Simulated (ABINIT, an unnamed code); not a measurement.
# MgF2 (Sellaite): G0W0 on several meshes in ABINIT

Wanted: mesh dependence and cost of G0W0 for MgF2 (Sellaite).

Main program and level: ABINIT 10.8.3; PBE and many-body steps on it, plane waves.

## Step 1: Set-up

Symmetry: P4_2/mnm, No. 136, tetragonal system. Conventional cell: a = 4.625 Å, b = 4.625 Å, c = 3.052 Å, α = 90.00°, β = 90.00°, γ = 90.00°. Nearest to Mg lie 6 F at 1.98 to 2.00 Å. F has 3 Mg at 1.98 to 2.00 Å nearest. Farther neighbours and most contacts between anions are not listed.

The cell and positions come from the Crystallography Open Database and are kept as given unless a step says otherwise.

## Step 2: Empty states on the mesh, 4×4×4 mesh, 226 bands

This step: ABINIT 10.8.3; DFT, PBE, plane waves, norm-conserving pseudopotentials.

The sums over transitions need many empty states on a uniform mesh; this step solves for them.

run.abi

```
acell 3*1.0 Angstrom
rprim 
  4.625000000000 0.000000000000 0.000000000000
  0.000000000000 4.625000000000 0.000000000000
  0.000000000000 0.000000000000 3.052000000000
ntypat 2
znucl 12 9
natom 6
typat 1 1 2 2 2 2
xred 
  0.000000000000 0.000000000000 0.000000000000
  0.500000000000 0.500000000000 0.500000000000
  0.303000000000 0.303000000000 0.000000000000
  0.197000000000 0.803000000000 0.500000000000
  0.697000000000 0.697000000000 0.000000000000
  0.803000000000 0.197000000000 0.500000000000
pp_dirpath "pseudos"
pseudos "Mg.upf, F.upf"
ecut 38
ngkpt 4 4 4
nshiftk 1
shiftk 0 0 0
kptopt 1
chksymbreak 0
irdden 1
istwfk *1
nband 226
prtvol 0
optdriver 6
gwr_task "HDIAGO"
paral_kgb 0
occopt 1
indata_prefix "in"
outdata_prefix "out"
tmpdata_prefix "tmp"
```

The run is started by

```console
OMP_NUM_THREADS=1 mpirun -n 4 abinit run.abi > log
```

Numbers of over 12 decimals in the logs are rounded to 6 here.

Log:

```text
.Version 10.8.3 of ABINIT. v10.8.2 released Aug 2026.

 Symmetries : space group P4_2/m n m (#136); Bravais tP (primitive tetrag.)
[... echo of the input left out ...]
== DATASET  1 ==================================================================
-   mpi_nproc: 4, omp_nthreads: 1 (-1 if OMP is not activated)

--- !DatasetInfo
iteration_state: {dtset: 1, }
dimensions: {natom: 6, nkpt: 18, mband: 226, nsppol: 1, nspinor: 1, nspden: 1, mpw: 4960, }
cutoff_energies: {ecut:  38.0, pawecutdg:  -1.0, }
[...]
Direct band gap semiconductor
 Fundamental gap:     7.151 (eV)
   VBM:     0.068 (eV) at k: [ 0.0000E+00,  0.0000E+00,  0.0000E+00]
   CBM:     7.219 (eV) at k: [ 0.0000E+00,  0.0000E+00,  0.0000E+00]
 Direct gap:         7.151 (eV) at k: [ 0.0000E+00,  0.0000E+00,  0.0000E+00]

== END DATASET(S) ==============================================================
================================================================================

 -outvars: echo values of variables after computation  --------
           etotal      0.0000000000E+00
            nband         226
             nkpt          18
          spgroup         136
 [... the other variables as echoed above ...]

 Calculation completed.
```

Elapsed: 6.3 min, on 4 MPI ranks of Arm Neoverse V1, shared host; peak memory 5.5 GiB; 25 min of CPU time.

Numbers from this step:

```yaml
gap: 7.151 eV
k_of_the_valence_top: 0, 0, 0
k_of_the_conduction_bottom: 0, 0, 0
least_direct_gap: 7.151 eV
k_points_computed: 18
lowest_point_of_the_top_converged_band_above_the_valence_top: 113.2804 eV
```

On this mesh the gap is 7.151 eV.

The density comes from a self-consistent run that is not shown.

## Step 3: Screening, 4×4×4 mesh, 103 bands, screening to 141.5 eV

The RPA dielectric matrix is built and inverted for each q.

This step: RPA screening on PBE, plane waves, norm-conserving pseudopotentials.

Edit run.abi of step 2 so:

```diff
@@ -24,10 +24,11 @@
 chksymbreak 0
-irdden 1
 istwfk *1
-nband 226
-prtvol 0
-optdriver 6
-gwr_task "HDIAGO"
-paral_kgb 0
 occopt 1
+irdwfk 1
+optdriver 3
+nband 103
+ecuteps 5.2
+inclvkb 2
+awtr 1
+symchi 1
 indata_prefix "in"
```

Log:

```text
.Version 10.8.3 of ABINIT. v10.8.2 released Aug 2026.

 Symmetries : space group P4_2/m n m (#136); Bravais tP (primitive tetrag.)
[... echo of the input left out ...]
== DATASET  1 ==================================================================
-   mpi_nproc: 4, omp_nthreads: 1 (-1 if OMP is not activated)

--- !DatasetInfo
iteration_state: {dtset: 1, }
dimensions: {natom: 6, nkpt: 18, mband: 103, nsppol: 1, nspinor: 1, nspden: 1, mpw: 4960, }
cutoff_energies: {ecut:  38.0, pawecutdg:  -1.0, }
electrons: {nelect:   4.80000000E+01, charge:   0.00000000E+00, occopt:   1.00000000E+00, tsmear:   1.00000000E-02, }

 SCREENING: Calculation of the susceptibility and dielectric matrices

 Based on a program developped by R.W. Godby, V. Olevano, G. Onida, and L. Reining.
 Incorporated in ABINIT by V. Olevano, G.-M. Rignanese, and M. Torrent.
.Using double precision arithmetic ; gwpc =  8

[... cell and pseudopotentials left out ...]
--------------------------------------------------------------------------------

 ==== K-mesh for the wavefunctions ====
 Number of points in the irreducible wedge :    18
[... list of points left out ...]
 Together with 16 symmetry operations and time-reversal symmetry
 yields    64 points in the full Brillouin Zone.

 ==== Q-mesh for the screening function ====
 Number of points in the irreducible wedge :    18
[... list of points left out ...]
 Together with 16 symmetry operations and time-reversal symmetry
 yields    64 points in the full Brillouin Zone.

 setmesh: FFT mesh size selected  =    36x   36x   24
          total number of points  =        31104

 vcoul_init : cutoff-mode = AUXILIARY_FUNCTION
 q-points for optical limit:   1
     1)      0.000010    0.000020    0.000030

- screening: taking advantage of time-reversal symmetry
- Maximum band index for partially occupied states nbvw = 24
- Remaining bands to be divided among processors   nbcw = 79
- Number of bands treated by each node ~19

 Number of electrons calculated from density =   48.0000; Expected =   48.0000
 average of density, n =  0.108952
 r_s =    1.2988
 omega_plasma =   31.8401 [eV]

 calculating chi0 at frequencies [eV] :
  1    0.000000E+00    0.000000E+00
  2    0.000000E+00    3.184006E+01

--------------------------------------------------------------------------------
  q-point number  1        q = ( 0.000000, 0.000000, 0.000000) [r.l.u.]
--------------------------------------------------------------------------------
[... chi0 elements left out ...]
 For q-point:  0.000010 0.000020 0.000030
  dielectric constant =   1.9413
  dielectric constant without local fields =   2.0348

  Average fulfillment of the sum rule on Im[epsilon] for q-point    1 :     41.63  [%]
[... wings left out ...]
  q-point number  2        q = ( 0.250000, 0.000000, 0.000000) [r.l.u.]
--------------------------------------------------------------------------------
[... chi0 elements left out ...]
  Average fulfillment of the sum rule on Im[epsilon] for q-point    2 :     52.95  [%]

 [... 16 further q-points ...]
```

Elapsed: 3.3 min, on 4 MPI ranks; peak memory 2.1 GiB.

This step gave:

| Property | Result |
| --- | --- |
| ε∞ with local fields, on this mesh, along the program's q direction | 1.941 |
| the same without local fields | 2.035 |
| plasma frequency | 31.84 eV |
| plane waves in the screening matrix | 257 |

Local fields lower ε∞ by 5 %. On a Γ-centred mesh this coarse the value itself is usually too large, while a short band sum pulls it down.

## Step 4: 4×4×4

The self-energy is evaluated for the states that the input lists, and the levels follow from it, in one-shot runs by the linearised quasiparticle equation.

This step: G0W0 on PBE, plane waves, norm-conserving pseudopotentials.

Edit run.abi of step 3 so:

```diff
@@ -27,8 +27,15 @@
 irdwfk 1
-optdriver 3
+optdriver 4
 nband 103
+gwcalctyp 0
+ecutsigx 38
+symsigma 1
+nkptgw 1
+kptgw 
+  0.0000000000 0.0000000000 0.0000000000
+bdgw 
+  22 27
 ecuteps 5.2
-inclvkb 2
-awtr 1
-symchi 1
+irdscr 1
+ppmodel 1
 indata_prefix "in"
```

Log:

```text
.Version 10.8.3 of ABINIT. v10.8.2 released Aug 2026.

 Symmetries : space group P4_2/m n m (#136); Bravais tP (primitive tetrag.)
[... echo of the input left out ...]
== DATASET  1 ==================================================================
-   mpi_nproc: 4, omp_nthreads: 1 (-1 if OMP is not activated)

--- !DatasetInfo
iteration_state: {dtset: 1, }
dimensions: {natom: 6, nkpt: 18, mband: 103, nsppol: 1, nspinor: 1, nspden: 1, mpw: 4960, }
cutoff_energies: {ecut:  38.0, pawecutdg:  -1.0, }
electrons: {nelect:   4.80000000E+01, charge:   0.00000000E+00, occopt:   1.00000000E+00, tsmear:   1.00000000E-02, }

 SIGMA: Calculation of the GW corrections

 Based on a program developped by R.W. Godby, V. Olevano, G. Onida, and L. Reining.
 Incorporated in ABINIT by V. Olevano, G.-M. Rignanese, and M. Torrent.
.Using double precision arithmetic ; gwpc =  8

[... cell and pseudopotentials left out ...]
--------------------------------------------------------------------------------

 ==== K-mesh for the wavefunctions ====
 Number of points in the irreducible wedge :    18
[... list of points left out ...]
 Together with 16 symmetry operations and time-reversal symmetry
 yields    64 points in the full Brillouin Zone.

 ==== Q-mesh for screening function ====
 Number of points in the irreducible wedge :    18
[... list of points left out ...]
 Together with 16 symmetry operations and time-reversal symmetry
 yields    64 points in the full Brillouin Zone.

 vcoul_init : cutoff-mode = AUXILIARY_FUNCTION
 q-points for optical limit:   1
     1)      0.000010    0.000020    0.000030
 setmesh: FFT mesh size selected  =    50x   50x   36
          total number of points  =        90000

 Number of electrons calculated from density =   48.0000; Expected =   48.0000
 average of density, n =  0.108952
 r_s =    1.2988
 omega_plasma =   31.8401 [eV]

 === KS Band Gaps ===
  >>>> For spin  1
   Minimum direct gap =   7.1515 [eV], located at k-point      :   0.0000  0.0000  0.0000
   Fundamental gap    =   7.1515 [eV], Top of valence bands at :   0.0000  0.0000  0.0000
                                       Bottom of conduction at :   0.0000  0.0000  0.0000
 SIGMA fundamental parameters:
 PLASMON POLE MODEL  1
 number of plane-waves for SigmaX                 4905
 number of plane-waves for SigmaC and W            257
 number of plane-waves for wavefunctions          4905
 number of bands                                   103
 number of independent spin polarizations            1
 number of spinorial components                      1
 number of k-points in IBZ                          18
 number of q-points in IBZ                          18
 number of symmetry operations                      16
 number of k-points in BZ                           64
 number of q-points in BZ                           64
 number of frequencies for dSigma/dE                 9
 frequency step for dSigma/dE [eV]                0.25
 number of omega for Sigma on real axis              0
 max omega for Sigma on real axis  [eV]           0.00
 zcut for avoiding poles [eV]                     0.10

 EPSILON^-1 parameters (SCR file):
 dimension of the eps^-1 matrix on file            257
 dimension of the eps^-1 matrix used               257
 number of plane-waves for wavefunctions          4905
 number of bands                                   103
 number of q-points in IBZ                          18
 number of frequencies                               2
 number of real frequencies                          1
 number of imag frequencies                          1

 matrix elements of self-energy operator (all in [eV])

 Perturbative Calculation

--- !SelfEnergy_ee
iteration_state: {dtset: 1, }
kpoint     : [   0.000,    0.000,    0.000, ]
spin       : 1
KS_gap     :    7.151
QP_gap     :   11.135
Delta_QP_KS:    3.984
data: !SigmaeeData |
     Band     E0 <VxcDFT>   SigX SigC(E0)      Z dSigC/dE  Sig(E)    E-E0       E
       22  -0.260 -23.179 -30.856   4.852   0.836  -0.196 -25.541  -2.361  -2.621
       23  -0.260 -23.179 -30.856   4.852   0.836  -0.196 -25.541  -2.361  -2.621
       24   0.068 -23.230 -31.033   4.954   0.835  -0.198 -25.608  -2.378  -2.310
       25   7.219 -11.043  -6.580  -2.680   0.901  -0.110  -9.438   1.606   8.825
       26  12.373 -10.209  -5.029  -2.981   0.899  -0.112  -8.231   1.978  14.351
       27  12.373 -10.209  -5.029  -2.981   0.899  -0.112  -8.231   1.978  14.351

== END DATASET(S) ==============================================================
================================================================================

 -outvars: echo values of variables after computation  --------
           etotal      0.0000000000E+00
            nband         103
             nkpt          18
          spgroup         136
 [... the other variables as echoed above ...]

 Calculation completed.
```

Elapsed: 13 s, on 4 MPI ranks; peak memory 1.6 GiB; 50 s of CPU time.

This step gave:

```yaml
g0w0_gap_on_the_points_computed: 11.13 eV
starting_gap_on_the_mesh: 7.151 eV
k_of_the_valence_top: 0, 0, 0
k_of_the_conduction_bottom: 0, 0, 0
z_at_the_valence_top: 0.835
z_at_the_conduction_bottom: 0.901
least_direct_g0w0_gap_on_the_computed_points: 11.13 eV
```

The gap on the mesh goes from 7.15 eV to 11.13 eV, a correction of +3.98 eV.

## Step 5: Empty states on the mesh, 2×2×4 mesh, 113 bands

This step: DFT, PBE, plane waves, norm-conserving pseudopotentials.

Edit run.abi of step 4 so:

```diff
@@ -19,3 +19,3 @@
 ecut 38
-ngkpt 4 4 4
+ngkpt 2 2 4
 nshiftk 1
@@ -24,18 +24,10 @@
 chksymbreak 0
+iscf -2
+irdden 1
 istwfk *1
-occopt 1
-irdwfk 1
-optdriver 4
-nband 103
-gwcalctyp 0
-ecutsigx 38
-symsigma 1
-nkptgw 1
-kptgw 
-  0.0000000000 0.0000000000 0.0000000000
-bdgw 
-  22 27
-ecuteps 5.2
-irdscr 1
-ppmodel 1
+nband 113
+nbdbuf 10
+tolwfr 1e-09
+nstep 60
+prtvol 0
 indata_prefix "in"
```

Log:

```text
.Version 10.8.3 of ABINIT. v10.8.2 released Aug 2026.

 Symmetries : space group P4_2/m n m (#136); Bravais tP (primitive tetrag.)
[... echo of the input left out ...]
== DATASET  1 ==================================================================
-   mpi_nproc: 4, omp_nthreads: 1 (-1 if OMP is not activated)

--- !DatasetInfo
iteration_state: {dtset: 1, }
dimensions: {natom: 6, nkpt: 9, mband: 113, nsppol: 1, nspinor: 1, nspden: 1, mpw: 4960, }
cutoff_energies: {ecut:  38.0, pawecutdg:  -1.0, }
[...]
2.33655    2.36487    2.36487    2.38049    2.38049    2.40900    2.42382    2.47704
   2.48201    2.50130    2.51144    2.51144    2.51511    2.55976    2.57964    2.58436
   2.58642
 prteigrs : prtvol=0 or 1, do not print more k-points.

== END DATASET(S) ==============================================================
================================================================================

 -outvars: echo values of variables after computation  --------
            nband         113
             nkpt           9
          spgroup         136
 [... the other variables as echoed above ...]

 Calculation completed.
```

The job ended after 41 s (4 MPI ranks; peak memory 0.35 GiB).

Numbers from this step:

```
gap                                                           : 7.152 eV
k of the valence top                                          : 0, 0, 0
k of the conduction bottom                                    : 0, 0, 0
least direct gap                                              : 7.152 eV
k points computed                                             : 9
lowest point of the top converged band, above the valence top : 62.1350 eV
```

On this mesh the gap is 7.152 eV.

## Step 6: Screening, 2×2×4 mesh, 103 bands, screening to 141.5 eV

This step: RPA screening on PBE, plane waves, norm-conserving pseudopotentials.

Edit run.abi of step 5 so:

```diff
@@ -24,10 +24,11 @@
 chksymbreak 0
-iscf -2
-irdden 1
 istwfk *1
-nband 113
-nbdbuf 10
-tolwfr 1e-09
-nstep 60
-prtvol 0
+occopt 1
+irdwfk 1
+optdriver 3
+nband 103
+ecuteps 5.2
+inclvkb 2
+awtr 1
+symchi 1
 indata_prefix "in"
```

Log:

```text
.Version 10.8.3 of ABINIT. v10.8.2 released Aug 2026.

 Symmetries : space group P4_2/m n m (#136); Bravais tP (primitive tetrag.)
[... echo of the input left out ...]
== DATASET  1 ==================================================================
-   mpi_nproc: 4, omp_nthreads: 1 (-1 if OMP is not activated)

--- !DatasetInfo
iteration_state: {dtset: 1, }
dimensions: {natom: 6, nkpt: 9, mband: 103, nsppol: 1, nspinor: 1, nspden: 1, mpw: 4960, }
cutoff_energies: {ecut:  38.0, pawecutdg:  -1.0, }
electrons: {nelect:   4.80000000E+01, charge:   0.00000000E+00, occopt:   1.00000000E+00, tsmear:   1.00000000E-02, }

 SCREENING: Calculation of the susceptibility and dielectric matrices

 Based on a program developped by R.W. Godby, V. Olevano, G. Onida, and L. Reining.
 Incorporated in ABINIT by V. Olevano, G.-M. Rignanese, and M. Torrent.
.Using double precision arithmetic ; gwpc =  8

[... cell and pseudopotentials left out ...]
--------------------------------------------------------------------------------

 ==== K-mesh for the wavefunctions ====
 Number of points in the irreducible wedge :     9
[... list of points left out ...]
 Together with 16 symmetry operations and time-reversal symmetry
 yields    16 points in the full Brillouin Zone.

 ==== Q-mesh for the screening function ====
 Number of points in the irreducible wedge :     9
[... list of points left out ...]
 Together with 16 symmetry operations and time-reversal symmetry
 yields    16 points in the full Brillouin Zone.

 setmesh: FFT mesh size selected  =    36x   36x   24
          total number of points  =        31104

 vcoul_init : cutoff-mode = AUXILIARY_FUNCTION
 q-points for optical limit:   1
     1)      0.000010    0.000020    0.000030

- screening: taking advantage of time-reversal symmetry
- Maximum band index for partially occupied states nbvw = 24
- Remaining bands to be divided among processors   nbcw = 79
- Number of bands treated by each node ~19

 Number of electrons calculated from density =   48.0000; Expected =   48.0000
 average of density, n =  0.108952
 r_s =    1.2988
 omega_plasma =   31.8401 [eV]

 calculating chi0 at frequencies [eV] :
  1    0.000000E+00    0.000000E+00
  2    0.000000E+00    3.184006E+01

--------------------------------------------------------------------------------
  q-point number  1        q = ( 0.000000, 0.000000, 0.000000) [r.l.u.]
--------------------------------------------------------------------------------
[... chi0 elements left out ...]
 For q-point:  0.000010 0.000020 0.000030
  dielectric constant =   1.9391
  dielectric constant without local fields =   2.0326

  Average fulfillment of the sum rule on Im[epsilon] for q-point    1 :     41.65  [%]
[... wings left out ...]
  q-point number  2        q = ( 0.500000, 0.000000, 0.000000) [r.l.u.]
--------------------------------------------------------------------------------
[... chi0 elements left out ...]
  Average fulfillment of the sum rule on Im[epsilon] for q-point    2 :     48.80  [%]

 [... 7 further q-points ...]
```

The job ended after 40 s (4 MPI ranks; peak memory 1.3 GiB).

Numbers from this step:

- ε∞ with local fields, on this mesh, along the program's q direction: 1.939
- the same without local fields: 2.033
- plasma frequency: 31.84 eV
- plane waves in the screening matrix: 257

(Continued in part 2 of 2.)

[Paths, hosts, dates, memory and timing lines, banners, echoed tables and standing remarks are left out of the program output.]

[Logs are printed without paths, hosts, clocks, repeated set-up lines and the standing remarks that a program may print on its own settings, such as how far it seeks lower states.]

[Runs of the session that timed out or met a known fault of the program may be left out.]

[Hosts, paths, dates, database ids (printed as entryN), source tags and the programs' standing remarks are cut or masked in the printed files.]

[G0W0 gaps are taken among the corrected bands and points alone; a level outside them can change the order at an edge.]

[Where the unnamed code stands beside ABINIT at settings called matched, ABINIT's density can come from a denser mesh and the files from another edition; pairs whose starting gaps differed by over 0.03 eV were left out, so agreement reads better than it is.]
